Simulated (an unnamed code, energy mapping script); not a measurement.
# EuNiGe3: J from the energies of magnetic orders, part 2 of 2

How strongly do the moments of EuNiGe3 couple under PBE+U (6 eV)? The plan is to run several orders and fit a Heisenberg model.

PBE with U = 6 eV on Eu f, ortho-atomic projectors; plane waves, U on orthogonalised atomic orbitals unless named otherwise, collinear spin, no spin–orbit coupling.

So far. Step 8 (Order 7: parallel, cell D of 15 atoms): The run ends ferromagnetic. For each magnetic atom its energy differs from the parallel run of the first cell by -0.03 meV, an error that one common reference would have brought in. Step 9 (Order 8: uncompensated ++−, cell D of 15 atoms): The run ends ferrimagnetic, 0.85 meV a magnetic atom below the parallel order of its cell (energies taken at zero occupation width, not the printed F).

### Step 10. Parallel start in cell E (15 atoms)

This run holds the same structure in another cell (a 4.332 → 5.784 Å, c 12.084 → 9.686 Å, α 85.6 → 99.6°, β 79.7 → 99.6°, γ 68.0 → 116.1°).

File input.yaml:

```yaml
crystal:
  lattice:
    - [2.16576158, -2.16576158, -4.90647987]
    - [2.16576158, -2.16576158, 4.90647987]
    - [-8.66304632, -4.33152316, 0.0]
  atoms:
    - { symbol: Eu, position: [0.331700343, 0.334966323, 0.666666667], spin: 7.0 }
    - { symbol: Eu, position: [0.665033677, 0.668299657, 0.333333333], spin: 7.0 }
    - { symbol: Eu, position: [0.99836701, 0.00163299, 0.0], spin: 7.0 }
    - { symbol: Ni, position: [0.987395653, 0.679271013, 0.666666667] }
    - { symbol: Ni, position: [0.320728987, 0.012604347, 0.333333333] }
    - { symbol: Ni, position: [0.65406232, 0.34593768, 0.0] }
    - { symbol: Ge, position: [0.25262709, 0.74737291, 0.5] }
    - { symbol: Ge, position: [0.585960423, 0.080706243, 0.166666667] }
    - { symbol: Ge, position: [0.919293757, 0.414039577, 0.833333333] }
    - { symbol: Ge, position: [0.75262709, 0.24737291, 0.5] }
    - { symbol: Ge, position: [0.085960423, 0.580706243, 0.166666667] }
    - { symbol: Ge, position: [0.419293757, 0.914039577, 0.833333333] }
    - { symbol: Ge, position: [0.750148823, 0.916517843, 0.666666667] }
    - { symbol: Ge, position: [0.083482157, 0.249851177, 0.333333333] }
    - { symbol: Ge, position: [0.41681549, 0.58318451, 0.0] }
magnetization:
  spin_polarized: true
kpoints:
  mp_grid: { grid: [9, 9, 9] }
hamiltonian:
  xc: pbe
  hubbard:
    sites:
      - { species: Eu, l: f, u_eff: 6.0 }
      - { site: 0, l: f, u_eff: 6.0, starting_ns: [{ spin: up, occupation_matrix: eu1_major }, { spin: down, occupation_matrix: eu1_minor }] }
      - { site: 1, l: f, u_eff: 6.0, starting_ns: [{ spin: up, occupation_matrix: eu1_major }, { spin: down, occupation_matrix: eu1_minor }] }
      - { site: 2, l: f, u_eff: 6.0, starting_ns: [{ spin: up, occupation_matrix: eu1_major }, { spin: down, occupation_matrix: eu1_minor }] }
    projectors: ortho-atomic
    occupation_matrices:
      eu1_major:
        matrix:
          - [0.991, 0.0, 0.0, 0.0, 0.0, 0.0, 0.0]
          - [0.0, 0.989, 0.0, 0.0, 0.0, -0.004, 0.0]
          - [0.0, 0.0, 0.989, 0.0, 0.0, 0.0, 0.004]
          - [0.0, 0.0, 0.0, 0.99, 0.0, 0.0, 0.0]
          - [0.0, 0.0, 0.0, 0.0, 0.986, 0.0, 0.0]
          - [0.0, -0.004, 0.0, 0.0, 0.0, 0.989, 0.0]
          - [0.0, 0.0, 0.004, 0.0, 0.0, 0.0, 0.989]
      eu1_minor:
        matrix:
          - [0.002, 0.0, 0.0, 0.0, 0.0, 0.0, 0.0]
          - [0.0, 0.002, 0.0, 0.0, 0.0, 0.0, 0.0]
          - [0.0, 0.0, 0.002, 0.0, 0.0, 0.0, 0.0]
          - [0.0, 0.0, 0.0, 0.003, 0.0, 0.0, 0.0]
          - [0.0, 0.0, 0.0, 0.0, 0.002, 0.0, 0.0]
          - [0.0, 0.0, 0.0, 0.0, 0.0, 0.002, 0.0]
          - [0.0, 0.0, 0.0, 0.0, 0.0, 0.0, 0.002]
scf:
  occupations: { method: fermi_dirac, width: 0.1 }
output:
  eigenvalues: true
```

The run is started by

```
> dft run input.yaml --threads 8 --pin off --max-ram 61440MiB --backend cuda --events-out ev --progress --plain --runs-dir out --max-vram 78GiB
```

Run time: 14 s. Hardware: 1 × NVIDIA GB200 with 8 threads of Arm Neoverse V2, shared host; peak memory 3.1 GiB.

The run ends ferromagnetic. For each magnetic atom its energy differs from the parallel run of the first cell by -1.68 meV, an error that one common reference would have brought in.

### Step 11. Run 10 (uncompensated ++−; cell E, 15 atoms)

This order reverses 2.67 of the 4 neighbours at 4.33 Å, 2.67 of the 8 neighbours at 5.78 Å and 1.33 of the 4 neighbours at 6.13 Å, counted for an average magnetic atom.

input.yaml: that of step 10 with these lines changed.

```diff
@@ -8,3 +8,3 @@
     - { symbol: Eu, position: [0.665033677, 0.668299657, 0.333333333], spin: 7.0 }
-    - { symbol: Eu, position: [0.99836701, 0.00163299, 0.0], spin: 7.0 }
+    - { symbol: Eu, position: [0.99836701, 0.00163299, 0.0], spin: -7.0 }
     - { symbol: Ni, position: [0.987395653, 0.679271013, 0.666666667] }
@@ -32,3 +32,3 @@
       - { site: 1, l: f, u_eff: 6.0, starting_ns: [{ spin: up, occupation_matrix: eu1_major }, { spin: down, occupation_matrix: eu1_minor }] }
-      - { site: 2, l: f, u_eff: 6.0, starting_ns: [{ spin: up, occupation_matrix: eu1_major }, { spin: down, occupation_matrix: eu1_minor }] }
+      - { site: 2, l: f, u_eff: 6.0, starting_ns: [{ spin: up, occupation_matrix: eu1_minor }, { spin: down, occupation_matrix: eu1_major }] }
     projectors: ortho-atomic
```

The job ended after 14 s (1 × NVIDIA GB200 with 8 threads; peak memory 3.1 GiB).

The run ends ferrimagnetic, 0.39 meV a magnetic atom above the parallel order of its cell (energies taken at zero occupation width, not the printed F).

### Step 12. Mapping onto a Heisenberg model

Each energy difference is a sum of couplings weighted by the pairs that the order reverses. A few near shells are fitted to the differences by least squares. Energies are those extrapolated to zero occupation width, not the free energies F.

The orders side by side; each is measured from the parallel order in the same cell and on the same mesh:

| order | atoms | energy (meV a magnetic atom) | moments (μB) | moments kept as typed | opposed neighbours at 4.33, 5.78, 6.13 Å |
| --- | --- | --- | --- | --- | --- |
| parallel in cell A | 10 | 0.00 | 6.89 | yes | 0, 0, 0 |
| compensated +− in cell A | 10 | -0.42 | 6.89 | yes | 2, 4, 4 |
| parallel in cell B | 10 | 0.00 | 6.89 | yes | 0, 0, 0 |
| compensated +− in cell B | 10 | -1.58 | 6.89 | yes | 0, 8, 0 |
| parallel in cell C | 10 | 0.00 | 6.89 | yes | 0, 0, 0 |
| compensated +− in cell C | 10 | 1.09 | 6.89 | yes | 4, 4, 0 |
| parallel in cell D | 15 | 0.00 | 6.89 | yes | 0, 0, 0 |
| uncompensated ++− in cell D | 15 | -0.85 | 6.89 | yes | 1.33, 2.67, 2.67 |
| parallel in cell E | 15 | 0.00 | 6.89 | yes | 0, 0, 0 |
| uncompensated ++− in cell E | 15 | 0.39 | 6.89 | yes | 2.67, 2.67, 1.33 |

Couplings from the energies, with E = −Σ J e·e over ordered pairs:

| pair | distance (Å) | neighbours | J (meV) |
| --- | --- | --- | --- |
| Eu–Eu | 4.33 | 4 | 0.232 |
| Eu–Eu | 5.78 | 8 | -0.0989 |
| Eu–Eu | 6.13 | 4 | -0.104 |

Adding the shell at 8.42 Å gives 0.25, -0.046, -0.096 and -0.027 meV.

Limits of this fit: it misses the energies by up to 0.39 meV, so no temperature is drawn; the parallel runs differ by 2.9 meV between cells, so mesh or basis is not converged.

### Step 13. Beside the first set of runs

The first set of orders, under PBEsol+U (6 eV), took 3.4 min of wall time summed over its finished orders (seed run apart), these 3.2 min.

| quantity | this set | first set |
| --- | --- | --- |
| J at 4.33 Å, meV | 0.232 | 0.239 |
| J at 5.78 Å, meV | -0.0989 | -0.0969 |
| J at 6.13 Å, meV | -0.104 | -0.0977 |

The coupling that led in the first set goes from 0.239 to 0.232 meV.

### Step 14. Outcome

```json
{"lowest order tried": "compensated +− in cell B", "largest fitted value, Eu–Eu at 4.33 Å": "0.232 meV"}
```

What this shows: Of the orders tried, EuNiGe3 prefers the order “compensated +− in cell B” under PBE+U (6 eV), with 0 of 4 neighbours at 4.33 Å, 8 of 8 neighbours at 5.78 Å and 0 of 4 neighbours at 6.13 Å opposed. The coupling at 4.33 Å is 0.97 times that of the first set, at 0.95 times the wall time. The largest fitted coupling is the Eu–Eu pair at 4.33 Å, ferromagnetic at 0.23 meV. The orders also reverse pairs at 8.42 and 8.66 Å, which are not fitted, so the fitted values hold their part too. With 5 differences for 3 couplings the fit misses by 0.39 meV at most, which is not small: farther shells, terms beyond the Heisenberg form or the mesh can cause that. In the fitted orders moments change by up to 0.11 % against the parallel run of the same cell, so their size stays put. Every order is gapless on its mesh at this level. In a metal exchange reaches farther, and a short model of fixed moments is less apt. The fit is in doubt: the parallel runs differ by 2.9 meV between cells, so mesh or basis is not converged. The couplings are then rough, the small ones most of all.

[Logs and program files are shortened in this print: banners, set-up blocks, solver, clock and traceback lines can be left out without a mark of their own.]

[Logs are printed without paths, hosts, clocks, repeated set-up lines and the standing remarks that a program may print on its own settings, such as how far it seeks lower states.]

[Hosts, paths, dates, database ids (printed as entryN), source tags and the programs' standing remarks are cut or masked in the printed files.]

[Where a cell is said to come from a database of computed structures, the database is the Materials Project.]
